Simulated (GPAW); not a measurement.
# SrMg2Sb2 (P-3m1): G0W0 with GPAW, start to end

Aim: the G0W0 gap of SrMg2Sb2 (P-3m1) on LDA, step by step.

Method: LDA and many-body steps on it, plane waves, in GPAW 26.7.0.

Most raw output is cut from this account.

## 1. Starting point

Symmetry: P-3m1, No. 164, trigonal system. Conventional cell: a = 4.700 Å, b = 4.700 Å, c = 7.830 Å, α = 90.00°, β = 90.00°, γ = 120.00°. Sr has 6 Sb at 3.38 Å nearest. Mg has 4 Sb at 2.86 to 2.91 Å nearest. Sb has 4 Mg at 2.86 to 2.91 Å and 3 Sr at 3.38 Å nearest. Farther neighbours are not listed.

The cell and positions come from the Crystallography Open Database and are kept as given unless a step says otherwise. Spin-orbit coupling is left out unless a step names it.

## 2. Ground state

This step: GPAW 26.7.0; DFT, LDA, plane waves, PAW.

The ground-state density comes first.

File run.py:

```python
import json
import numpy as np
from gpaw.mpi import world
from ase import Atoms
from gpaw import GPAW, PW, FermiDirac

atoms = Atoms(['Sr', 'Mg', 'Mg', 'Sb', 'Sb'],
    cell=[[4.7000000000, 0.0000000000, 0.0000000000],
      [-2.3500000000, 4.0703193978, 0.0000000000],
      [0.0000000000, 0.0000000000, 7.8300000000]],
    scaled_positions=[[0.0000000000, 0.0000000000, 0.0000000000],
      [0.3333333333, 0.6666666667, 0.6286000000],
      [0.6666666667, 0.3333333333, 0.3714000000],
      [0.3333333333, 0.6666666667, 0.2571000000],
      [0.6666666667, 0.3333333333, 0.7429000000]],
    pbc=(True, True, True))
calc = GPAW(mode=PW(450),
    xc='LDA',
    kpts={'size': (6, 6, 4), 'gamma': True},
    occupations=FermiDirac(0.001),
    nbands=-8,
    convergence={'density': 1e-6, 'bands': -3},
    maxiter=100,
    txt='gs.txt')
atoms.calc = calc
res = {'energy': atoms.get_potential_energy()}
kpts = calc.get_ibz_k_points()
res['kpts'] = kpts
res['eigenvalues'] = [calc.get_eigenvalues(kpt=k) for k in range(len(kpts))]
res['n_electrons'] = calc.get_number_of_electrons()
calc.write('gs.gpw')

if world.rank == 0:
    with open('result.json', 'w') as f:
        json.dump(res, f, default=lambda x: x.tolist())
```

Started as:

```console
mpirun -n 4 gpaw python run.py
```

Wall time 59 s (4 MPI ranks of Arm Neoverse V1, shared host); peak memory 0.83 GiB.

Numbers from this step:

```yaml
total_energy: -19.82 eV
gap: 0.9446 eV
k_of_the_valence_top: 0, 0, 0
k_of_the_conduction_bottom: 0.5, 0.5, 0
least_direct_gap: 1.535 eV
```

The gap is indirect, with the least direct gap 0.59 eV higher.

## 3. Empty states on the mesh, 3×3×2 mesh, 253 bands

The sums over transitions need many empty states on a uniform mesh; this step solves for them.

File run.py:

```python
import json
import numpy as np
from gpaw.mpi import world
from gpaw import GPAW

calc = GPAW('gs.gpw').fixed_density(kpts={'size': (3, 3, 2), 'gamma': True},
    parallel={'domain': 1, 'band': 1},
    txt='nscf.txt')
calc.diagonalize_full_hamiltonian(nbands=253)
calc.write('full.gpw', mode='all')
res = {}
kpts = calc.get_ibz_k_points()
res['kpts'] = kpts
res['eigenvalues'] = [calc.get_eigenvalues(kpt=k) for k in range(len(kpts))]
res['n_electrons'] = calc.get_number_of_electrons()

if world.rank == 0:
    with open('result.json', 'w') as f:
        json.dump(res, f, default=lambda x: x.tolist())
```

Started as:

```console
mpirun -n 4 gpaw python run.py
```

Wall time 83 s (4 MPI ranks); peak memory 3.5 GiB.

Numbers from this step:

| Property | Result |
| --- | --- |
| gap | 1.225 eV |
| k of the valence top | 0, 0, 0 |
| k of the conduction bottom | 0.3333, 0, 0 |
| least direct gap | 1.535 eV |
| k points computed | 6 |
| lowest point of the top converged band, above the valence top | 65.5748 eV |

On this mesh the gap is 1.225 eV. The earlier step found 0.945 eV, so this mesh misses an edge.

## 4. Screening and self-energy, 3×3×2 mesh, 113 bands, screening to 48 eV

Now the one-shot GW correction: screening in the RPA, then the self-energy of the levels asked for.

This step: G0W0 on LDA, plane waves, PAW.

File run.py:

```python
import json
import numpy as np
from gpaw.mpi import world
from gpaw.response.g0w0 import G0W0

gw = G0W0('full.gpw',
    filename='gw',
    kpts=[0, 2],
    bands=(28, 32),
    ecut=48,
    nbands=113,
    integrate_gamma='WS',
    ppa=True)
gw.calculate()
res = {mode: {k: v for k, v in r.items() if k != 'sigma_eskwn'}
       for mode, r in gw.all_results.items()}

if world.rank == 0:
    with open('result.json', 'w') as f:
        json.dump(res, f, default=lambda x: x.tolist())
```

Started as:

```console
mpirun -n 4 gpaw python run.py
```

Elapsed: 25 s, on 4 MPI ranks; peak memory 1.5 GiB; 99 s of CPU time.

Numbers from this step:

```yaml
g0w0_gap_on_the_points_computed: 1.670 eV
least_direct_g0w0_gap_on_the_computed_points: 2.123 eV
z_at_the_valence_top: 0.7860
z_at_the_conduction_bottom: 0.7940
starting_gap_on_the_mesh: 1.225 eV
k_of_the_valence_top: 0, 0, 0
k_of_the_conduction_bottom: 0.3333, 0, 0
```

The gap on the mesh goes from 1.22 eV to 1.67 eV, a correction of +0.45 eV. The start differs from the 0.94 eV found before because the two sample other k points.

Limits: finite bands, cutoff and mesh; no spin-orbit coupling; coarse k mesh. v1 is the top filled band, c1 the lowest empty one. The levels before and after the correction (eV, zero at the valence-band top of each column):

|  | conduction bottom | valence top |
| --- | --- | --- |
| Kohn-Sham | 1.22 | 0.00 |
| G0W0 | 1.67 | 0.00 |

|  | level | energy (eV) |
| --- | --- | --- |
| Kohn-Sham | Γ v2-v1 | 0.000 |
| Kohn-Sham | Γ c1 | 1.535 |
| Kohn-Sham | Γ c2 | 1.588 |
| Kohn-Sham | (0.333 0 0) v2 | -0.994 |
| Kohn-Sham | (0.333 0 0) v1 | -0.814 |
| Kohn-Sham | (0.333 0 0) c1 | 1.225 |
| Kohn-Sham | (0.333 0 0) c2 | 2.612 |
| G0W0 | Γ v2-v1 | 0.000 |
| G0W0 | Γ c1 | 2.123 |
| G0W0 | Γ c2 | 2.410 |
| G0W0 | (0.333 0 0) v2 | -1.054 |
| G0W0 | (0.333 0 0) v1 | -0.878 |
| G0W0 | (0.333 0 0) c1 | 1.670 |
| G0W0 | (0.333 0 0) c2 | 3.264 |

## 5. Where the time went

Times are wall times on 4 MPI ranks of Arm Neoverse V1, shared host, good to a factor of about two.

| step | time | share | memory (GiB) |
| --- | --- | --- | --- |
| ground state | 59 s | 35 % | 0.83 |
| empty states on the mesh | 83 s | 50 % | 3.5 |
| screening and self-energy | 25 s | 15 % | 1.5 |

## 6. Outcome

```yaml
lda_gap: 0.94 eV, indirect
g0w0_gap_on_the_mesh: 1.67 eV
g0w0_gap_over_the_zone_rigid_shift: 1.39 eV
gw_settings: 3×3×2 mesh, 113 bands, screening to 48 eV, Godby-Needs plasmon pole
known_limits: not at the basis limit; no spin-orbit coupling; coarse k mesh
```

**Reading.** G0W0 moves the gap on the mesh from 1.22 eV to 1.67 eV (+0.45 eV), with Z of 0.79 and 0.79 at the edges. The mesh misses the band edges by 0.28 eV in all; a rigid shift gives 1.39 eV for the zone. Only 2 of the mesh's irreducible points were corrected, so a valley elsewhere could overtake. Bands and cutoff are finite, so the gap is not at the basis limit. The miss can reach some tenths of an eV and take either sign; the mesh is an error of its own. These stock PAW sets were not made for GW. In the G0W0 run levels were corrected at 2 k points alone, so a gap called «on the mesh» is the least over those, and an edge elsewhere would be missed. A denser mesh or path gives a starting gap of 0.94 eV: the GW mesh misses a band edge, so its gaps are not the fundamental one. The 3×3×2 mesh is coarse for this cell, which bears on the long-range parts of exchange and screening. The many-body steps are scalar-relativistic: spin-orbit coupling is not in them.

[Paths, hosts, dates, memory and timing lines, banners, echoed tables and standing remarks are left out of the program output.]

[Logs are printed without paths, hosts, clocks, repeated set-up lines and the standing remarks that a program may print on its own settings, such as how far it seeks lower states.]

[Runs of the session that timed out or met a known fault of the program may be left out.]

[Hosts, paths, dates, database ids (printed as entryN), source tags and the programs' standing remarks are cut or masked in the printed files.]
